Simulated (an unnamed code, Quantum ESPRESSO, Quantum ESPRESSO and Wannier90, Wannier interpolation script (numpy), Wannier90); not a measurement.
# AlPt: spin Hall conductivity from Wannier functions

How well does AlPt turn a charge current into a spin current?

Main program and level: Quantum ESPRESSO and Wannier90; PBEsol, plane waves, spinors with spin–orbit coupling; Wannier interpolation.

## (1) The structure

It takes space group Pm-3m (No. 221, cubic). The conventional cell has a = 3.092 Å, b = 3.092 Å, c = 3.092 Å, α = 90.00°, β = 90.00°, γ = 90.00°. Nearest to Al lie 8 Pt at 2.68 Å. Nearest to Pt lie 8 Al at 2.68 Å. Farther neighbours are not listed.

Structure file:

```cif
data_structure
_symmetry_space_group_name_H-M 'Pm-3m'
_symmetry_Int_Tables_number 221
_cell_length_a 3.0915
_cell_length_b 3.0915
_cell_length_c 3.0915
_cell_angle_alpha 90.000
_cell_angle_beta 90.000
_cell_angle_gamma 90.000
_cell_volume 29.55
loop_
_atom_site_label
_atom_site_type_symbol
_atom_site_symmetry_multiplicity
_atom_site_Wyckoff_symbol
_atom_site_fract_x
_atom_site_fract_y
_atom_site_fract_z
_atom_site_occupancy
Al1 Al 1 a 0.00000 0.00000 0.00000 1
Pt1 Pt 1 b 0.50000 0.50000 0.50000 1
```

The cell is taken from the Materials Project. The cell comes from a database of computed structures and need not be a phase that has been made.

## (2) The state with spin–orbit coupling

A spin Hall current needs spin–orbit coupling here, so the states are spinors from the start. The run fixes the density and the energy scale for the windows of the Wannier step.

File scf.in:

```
&control
  calculation = 'scf', prefix = 'w', outdir = './tmp', pseudo_dir = './pseudo'
/
&system
  ibrav = 0, nat = 2, ntyp = 2
  ecutwfc = 71
  occupations = 'smearing', smearing = 'fd', degauss = 0.003675
  nbnd = 37
  noncolin = .true., lspinorb = .true.
/
&electrons
  conv_thr = 1e-09, mixing_beta = 0.4, mixing_mode = 'plain', electron_maxstep = 100
/
CELL_PARAMETERS angstrom
 3.09154600 0.00000000 0.00000000
 0.00000000 3.09154600 0.00000000
 0.00000000 0.00000000 3.09154600
ATOMIC_SPECIES
 Al 1.0 Al.upf
 Pt 1.0 Pt.upf
ATOMIC_POSITIONS crystal
 Al 0.00000000 0.00000000 0.00000000
 Pt 0.50000000 0.50000000 0.50000000
K_POINTS automatic
 7 7 7 0 0 0
```

Run with:

```sh
$ OMP_NUM_THREADS=1 mpirun -n 4 pw.x -nk 4 -in scf.in > scf.out
```

The program printed:

```text
[excerpt: banner, timings and solver notes left out]
Program PWSCF v.7.5 starts
     bravais-lattice index     =            0
     lattice parameter (alat)  =       5.8422  a.u.
     unit-cell volume          =     199.3994 (a.u.)^3
     number of atoms/cell      =            2
     number of atomic types    =            2
     number of electrons       =        21.00
     number of Kohn-Sham states=           37
     kinetic-energy cutoff     =      71.0000  Ry
     charge density cutoff     =     284.0000  Ry
     scf convergence threshold =      1.0E-09
     mixing beta               =       0.4000
     number of iterations used =            8  plain     mixing
     Exchange-correlation= PBESOL
                           (   1   4  10   8   0   0   0)
     Non magnetic calculation with spin-orbit
     celldm(1)=   5.842175  celldm(2)=   0.000000  celldm(3)=   0.000000
     celldm(4)=   0.000000  celldm(5)=   0.000000  celldm(6)=   0.000000
     crystal axes: (cart. coord. in units of alat)
               a(1) = (   1.000000   0.000000   0.000000 )
               a(2) = (   0.000000   1.000000   0.000000 )
               a(3) = (   0.000000   0.000000   1.000000 )
     reciprocal axes: (cart. coord. in units 2 pi/alat)
               b(1) = (  1.000000  0.000000  0.000000 )
               b(2) = (  0.000000  1.000000  0.000000 )
               b(3) = (  0.000000  0.000000  1.000000 )
     PseudoPot. # 1 for Al read from file:
     ./pseudo/Al.upf
     Pseudo is Norm-conserving + core correction, Zval =  3.0
     Generated using ONCVPSP code by D. R. Hamann
     PseudoPot. # 2 for Pt read from file:
     ./pseudo/Pt.upf
     Pseudo is Norm-conserving + core correction, Zval = 18.0
     Generated using ONCVPSP code by D. R. Hamann
     atomic species   valence    mass     pseudopotential
     Al                3.00     1.00000     Al( 1.00)
     Pt               18.00     1.00000     Pt( 1.00)
     48 Sym. Ops., with inversion, found
   Cartesian axes
     site n.     atom                  positions (alat units)
         1        Al     tau(   1) = (   0.0000000   0.0000000   0.0000000  )
         2        Pt     tau(   2) = (   0.5000000   0.5000000   0.5000000  )
     number of k points=    20  Fermi-Dirac smearing, width (Ry)=  0.0037
                       cart. coord. in units 2pi/alat
        k(    1) = (   0.0000000   0.0000000   0.0000000), wk =   0.0029155
        k(    2) = (   0.0000000   0.0000000   0.1428571), wk =   0.0174927
[... cut ...]
     8.9719   8.9719  11.2849  11.2849  11.9002  11.9002  12.5173  12.5173
    13.5263  13.5263  13.6543  13.6543  19.6029  19.6029  19.6069  19.6069
    19.8209  19.8209  24.0496  24.0496  25.7265  25.7265  26.2238  26.2238
    32.5416  32.5417  32.7109  32.7109  32.7574
          k = 0.2857 0.2857 0.4286 (  2019 PWs)   bands (ev):
   -81.8888 -81.8888 -47.2054 -47.2054 -32.2316 -32.2316 -32.2062 -32.2062
     9.6797   9.6797  10.9469  10.9469  11.4462  11.4462  12.8410  12.8410
    13.6975  13.6975  14.9300  14.9300  17.1785  17.1785  20.2026  20.2026
    21.3587  21.3587  22.6621  22.6621  23.6267  23.6267  26.6217  26.6217
    30.5188  30.5188  33.2650  33.2650  35.0149
          k = 0.2857 0.4286 0.4286 (  2011 PWs)   bands (ev):
   -81.8881 -81.8881 -47.2083 -47.2083 -32.2405 -32.2405 -32.2153 -32.2153
     9.8517   9.8517  10.8087  10.8087  11.2687  11.2687  13.2736  13.2736
    14.8680  14.8680  15.6152  15.6152  17.5255  17.5255  18.7708  18.7708
    19.6554  19.6554  22.9309  22.9309  24.2267  24.2267  25.2364  25.2364
    27.7093  27.7093  34.9883  34.9883  37.3063
          k = 0.4286 0.4286 0.4286 (  1995 PWs)   bands (ev):
   -81.8872 -81.8872 -47.2112 -47.2112 -32.2369 -32.2369 -32.2364 -32.2364
    10.1809  10.1809  10.3924  10.3924  10.8352  10.8352  14.8648  14.8648
    15.1569  15.1569  16.6278  16.6278  17.9923  17.9923  18.6598  18.6598
    19.3078  19.3078  22.2600  22.2600  23.2124  23.2124  23.3189  23.3189
    24.8451  24.8451  38.4641  38.4701  38.4713
     the Fermi energy is    17.0757 ev
!    total energy              =    -266.33057595 Ry
     estimated scf accuracy    <          1.3E-10 Ry
     smearing contrib. (-TS)   =      -0.00026914 Ry
     internal energy E=F+TS    =    -266.33030681 Ry
     The total energy is F=E-TS. E is the sum of the following terms:
     one-electron contribution =     -99.93117604 Ry
     hartree contribution      =      59.85271851 Ry
     xc contribution           =     -49.70302924 Ry
     ewald contribution        =    -176.54882005 Ry
     convergence has been achieved in   8 iterations
     XML data file, charge density, pseudopotentials, collected wavefunctions
     Called by init_run:
     Called by electrons:
     Called by c_bands:
     Called by *egterg:
     Called by h_psi:
                                        0.00s GPU  (     214 calls)
     General routines
     Parallel routines
=------------------------------------------------------------------------------=
   JOB DONE.
=------------------------------------------------------------------------------=
=------------------------------------------------------------------------------=
   JOB DONE.
=------------------------------------------------------------------------------=
```

The job ended after 18 s (4 MPI ranks of Arm Neoverse N1, shared host; 70 s of CPU time).

This step gave:

```yaml
fermi_energy: 17.08 eV
```

The run, held to time reversal, converged; its Fermi energy lies at 17.08 eV on this program's zero.

## (3) States along a path

A path that lies mostly off the mesh serves as the test of the interpolation.

File bands.in:

```
&control
  calculation = 'bands', prefix = 'w', outdir = './tmp', pseudo_dir = './pseudo', verbosity = 'low'
/
&system
  ibrav = 0, nat = 2, ntyp = 2
  ecutwfc = 71
  occupations = 'smearing', smearing = 'fd', degauss = 0.003675
  nbnd = 37
  noncolin = .true., lspinorb = .true.
/
&electrons
  conv_thr = 1e-09, mixing_beta = 0.4, mixing_mode = 'plain', electron_maxstep = 100, diago_full_acc = .true.
/
CELL_PARAMETERS angstrom
 3.09154600 0.00000000 0.00000000
 0.00000000 3.09154600 0.00000000
 0.00000000 0.00000000 3.09154600
ATOMIC_SPECIES
 Al 1.0 Al.upf
 Pt 1.0 Pt.upf
ATOMIC_POSITIONS crystal
 Al 0.00000000 0.00000000 0.00000000
 Pt 0.50000000 0.50000000 0.50000000
K_POINTS crystal_b
6
 0.00000000 0.00000000 0.00000000 10
 0.00000000 0.50000000 0.00000000 10
 0.50000000 0.50000000 0.00000000 10
 0.00000000 0.00000000 0.00000000 10
 0.50000000 0.50000000 0.50000000 10
 0.00000000 0.50000000 0.00000000 10
```

Run with:

```sh
$ OMP_NUM_THREADS=1 mpirun -n 4 pw.x -nk 4 -in bands.in > bands.out
```

The program printed:

```text
[excerpt: banner, timings and solver notes left out]
[banner, memory and clock lines left out]
     bravais-lattice index     =            0
     lattice parameter (alat)  =       5.8422  a.u.
     unit-cell volume          =     199.3994 (a.u.)^3
     number of atoms/cell      =            2
     number of atomic types    =            2
     number of electrons       =        21.00
     number of Kohn-Sham states=           37
     kinetic-energy cutoff     =      71.0000  Ry
     charge density cutoff     =     284.0000  Ry
     Exchange-correlation= PBESOL
[...]
28.3754  28.3754  29.7374  29.7374  33.3738
          k = 0.0000 0.5000 0.0000 (  2040 PWs)   bands (ev):
   -81.8914 -81.8914 -47.1951 -47.1951 -32.2253 -32.2253 -32.1489 -32.1489
     8.7426   8.7426   9.8393   9.8393  11.6465  11.6465  12.4793  12.4793
    13.1022  13.1022  14.5954  14.5954  16.0607  16.0607  23.0237  23.0237
    24.8494  24.8494  25.8181  25.8181  26.9253  26.9253  27.1487  27.1487
    27.6322  27.6322  28.9339  28.9339  33.4485
     XML data file, pseudopotentials, collected wavefunctions
                                        0.00s GPU  (     680 calls)
                                        0.00s GPU  (     680 calls)
```

It took 33 s on 4 MPI ranks.

## (4) Non-self-consistent run

This interface needs every point of a uniform mesh, without symmetry, and many empty states for the outer window.

File nscf.in:

```
&control
  calculation = 'nscf', prefix = 'w', outdir = './tmp', pseudo_dir = './pseudo', verbosity = 'low'
/
&system
  ibrav = 0, nat = 2, ntyp = 2
  ecutwfc = 71
  occupations = 'smearing', smearing = 'fd', degauss = 0.003675
  nbnd = 62
  noncolin = .true., lspinorb = .true.
  nosym = .true., noinv = .true.
/
&electrons
  conv_thr = 1e-09, mixing_beta = 0.4, mixing_mode = 'plain', electron_maxstep = 100, diago_full_acc = .true.
/
CELL_PARAMETERS angstrom
 3.09154600 0.00000000 0.00000000
 0.00000000 3.09154600 0.00000000
 0.00000000 0.00000000 3.09154600
ATOMIC_SPECIES
 Al 1.0 Al.upf
 Pt 1.0 Pt.upf
ATOMIC_POSITIONS crystal
 Al 0.00000000 0.00000000 0.00000000
 Pt 0.50000000 0.50000000 0.50000000
K_POINTS crystal
125
 0.0000000000 0.0000000000 0.0000000000 0.00800000
 0.0000000000 0.0000000000 0.2000000000 0.00800000
 0.0000000000 0.0000000000 0.4000000000 0.00800000
 ... (the rest of the uniform mesh)
```

Run with:

```sh
$ OMP_NUM_THREADS=1 mpirun -n 4 pw.x -nk 4 -in nscf.in > nscf.out
```

The program printed:

```text
[excerpt: banner, timings and solver notes left out]
[banner, memory and clock lines left out]
     bravais-lattice index     =            0
     lattice parameter (alat)  =       5.8422  a.u.
     unit-cell volume          =     199.3994 (a.u.)^3
     number of atoms/cell      =            2
     number of atomic types    =            2
     number of electrons       =        21.00
     number of Kohn-Sham states=           62
     kinetic-energy cutoff     =      71.0000  Ry
     charge density cutoff     =     284.0000  Ry
[...]
Dense  grid:    16135 G-vectors     FFT dimensions: (  32,  32,  32)
     The potential is recalculated from file :
     ./tmp/w.save/charge-density
     Starting wfcs are   28 randomized atomic wfcs +   34 random wfcs
     Band Structure Calculation
     End of band structure calculation
     Number of k-points >= 100: set verbosity='high' to print the bands.
     the Fermi energy is    16.8761 ev
     (compare with:    17.0757 eV, computed in scf)
     XML data file, pseudopotentials, collected wavefunctions
                                        0.00s GPU  (    1351 calls)
                                        0.00s GPU  (    1351 calls)
```

Wall time 2.7 min (4 MPI ranks); 11 min of CPU time.

## (5) The interface to Wannier90

Overlaps between neighbouring points give spreads and the position operator; the spin matrices serve the spin current.

File pw2wan.in:

```
&inputpp
  outdir = './tmp', prefix = 'w', seedname = 'w'
  write_mmn = .true., write_amn = .true., write_spn = .true., spn_formatted = .true.
/
```

Run with:

```sh
$ OMP_NUM_THREADS=1 mpirun -n 4 pw2wannier90.x -in pw2wan.in > pw2wannier90.out
```

The program printed:

```text
[excerpt: banner, timings and solver notes left out]
[banner, memory and clock lines left out]
     Reading nscf_save data
     ./tmp/w.save/
     IMPORTANT: XC functional enforced from input :
     Exchange-correlation= PBESOL
                           (   1   4  10   8   0   0   0)
     Any further DFT definition will be discarded
     Please, verify this is what you really want
     Reading collected, re-writing distributed wavefunctions
      Spin CASE ( non-collinear )
  Wannier mode is: standalone
  -----------------
  *** Reading nnkp
  -----------------
[...]
0.000000    0.000000    0.000000  1  1  1    1.000000
[... cut ...]
  *** Compute  A projections
  Number of local k points =      125
  AMN calculated
  ---------------
  *** Compute  M
  ---------------
  Number of local k points =      125
  MMN calculated
  ------------------
  *** Compute  Spin
  ------------------
  Number of local k points =      125
  SPIN calculated
  *** Orbital terms are not computed
  *** SHC terms are not computed
  ----------------
  *** Write bands
  ----------------
  *** Plot info is not printed
  *** Parity info is not printed
  ------------
  *** Stop pp
  ------------
     Internal routines:
     Internal routines:
```

Run time: 38 s. Hardware: 4 MPI ranks.

## (6) Wannier90

The subspace is chosen for smoothness across the zone with the frozen states kept; with no localisation steps the functions are the projections of the trial orbitals on that subspace.

File w.win:

```
num_wann = 26
num_bands = 54
exclude_bands = 1-8
dis_win_max = 49.78
dis_froz_max = 20.08
dis_num_iter = 40
dis_conv_tol = 1e-7
dis_mix_ratio = 0.8
num_iter = 0
conv_tol = 1e-6
conv_window = 4
num_print_cycles = 50
guiding_centres = true
spinors = true
spn_formatted = true
write_u_matrices = true
begin projections
f=0.000000,0.000000,0.000000:s;p
f=0.500000,0.500000,0.500000:s;p;d
end projections
begin unit_cell_cart
ang
 3.09154600 0.00000000 0.00000000
 0.00000000 3.09154600 0.00000000
 0.00000000 0.00000000 3.09154600
end unit_cell_cart
begin atoms_frac
Al 0.00000000 0.00000000 0.00000000
Pt 0.50000000 0.50000000 0.50000000
end atoms_frac
mp_grid = 5 5 5
begin kpoints
 0.0000000000 0.0000000000 0.0000000000
 0.0000000000 0.0000000000 0.2000000000
 0.0000000000 0.0000000000 0.4000000000
 ... (the rest of the uniform mesh)
end kpoints
```

Run with:

```sh
$ OMP_NUM_THREADS=1 mpirun -n 4 wannier90.x w > wannier90.out
```

The program printed:

```text
[excerpt: banners, tables of k-points and intermediate centres left out]
                                    SYSTEM
                                    ------
                              Lattice Vectors (Ang)
                    a_1     3.091546   0.000000   0.000000
                    a_2     0.000000   3.091546   0.000000
                    a_3     0.000000   0.000000   3.091546
                   Unit Cell Volume:      29.54794  (Ang^3)
                        Reciprocal-Space Vectors (Ang^-1)
                    b_1     2.032376   0.000000   0.000000
                    b_2     0.000000   2.032376   0.000000
                    b_3     0.000000   0.000000   2.032376
 *----------------------------------------------------------------------------*
 |   Site       Fractional Coordinate          Cartesian Coordinate (Ang)     |
 +----------------------------------------------------------------------------+
 | al   1   0.00000   0.00000   0.00000   |    0.00000   0.00000   0.00000    |
 | pt   1   0.50000   0.50000   0.50000   |    1.54577   1.54577   1.54577    |
 *----------------------------------------------------------------------------*
                                ------------
                                K-POINT GRID
[... cut ...]
  WF centre and spread    8  ( -0.000000,  0.000000, -0.000000 )     1.63732631
  WF centre and spread    9  (  1.545773,  1.545773,  1.545773 )     2.09327585
  WF centre and spread   10  (  1.545773,  1.545773,  1.545773 )     2.09327585
  WF centre and spread   11  (  1.545773,  1.545773,  1.545773 )     2.26025878
  WF centre and spread   12  (  1.545773,  1.545773,  1.545773 )     2.26025878
  WF centre and spread   13  (  1.545773,  1.545773,  1.545773 )     2.26027989
  WF centre and spread   14  (  1.545773,  1.545773,  1.545773 )     2.26027989
  WF centre and spread   15  (  1.545773,  1.545773,  1.545773 )     2.26027989
  WF centre and spread   16  (  1.545773,  1.545773,  1.545773 )     2.26027989
  WF centre and spread   17  (  1.545773,  1.545773,  1.545773 )     0.89245582
  WF centre and spread   18  (  1.545773,  1.545773,  1.545773 )     0.89245582
  WF centre and spread   19  (  1.545773,  1.545773,  1.545773 )     0.91515885
  WF centre and spread   20  (  1.545773,  1.545773,  1.545773 )     0.91515885
  WF centre and spread   21  (  1.545773,  1.545773,  1.545773 )     0.91515885
  WF centre and spread   22  (  1.545773,  1.545773,  1.545773 )     0.91515885
  WF centre and spread   23  (  1.545773,  1.545773,  1.545773 )     0.89245597
  WF centre and spread   24  (  1.545773,  1.545773,  1.545773 )     0.89245597
  WF centre and spread   25  (  1.545773,  1.545773,  1.545773 )     0.91515945
  WF centre and spread   26  (  1.545773,  1.545773,  1.545773 )     0.91515945
  Sum of centres and spreads ( 27.823914, 27.823914, 27.823914 )    39.81400371
         Spreads (Ang^2)       Omega I      =    23.438854735
        ================       Omega D      =     0.000703962
                               Omega OD     =    16.374445009
    Final Spread (Ang^2)       Omega Total  =    39.814003706
 Writing checkpoint file w.chk... done
 *---------------------------------------------------------------------------*
 |                               PLOTTING                                    |
 *---------------------------------------------------------------------------*
 *===========================================================================*
 *===========================================================================*
 All done: wannier90 exiting
```

Wannier90's subspace iteration was stopped at its cap, which is common practice; the check of the interpolation is the first test of the model.

Numbers from this step:

- gauge-invariant spread: 23.44 Å²
- diagonal spread: 7.04e-4 Å²
- off-diagonal spread: 16.37 Å²
- total spread: 39.81 Å²

(Part 1 of 2 ends here.)

[Logs and program files are shortened in this print: banners, set-up blocks, solver, clock and traceback lines can be left out without a mark of their own.]

[Logs are printed without paths, hosts, clocks, repeated set-up lines and the standing remarks that a program may print on its own settings, such as how far it seeks lower states.]

[Hosts, paths, dates, database ids (printed as entryN), source tags and the programs' standing remarks are cut or masked in the printed files.]

[Where a cell is said to come from a database of computed structures, the database is the Materials Project.]

[Lattice constants of own cells that a recipe calls measured were typed without a cited source.]
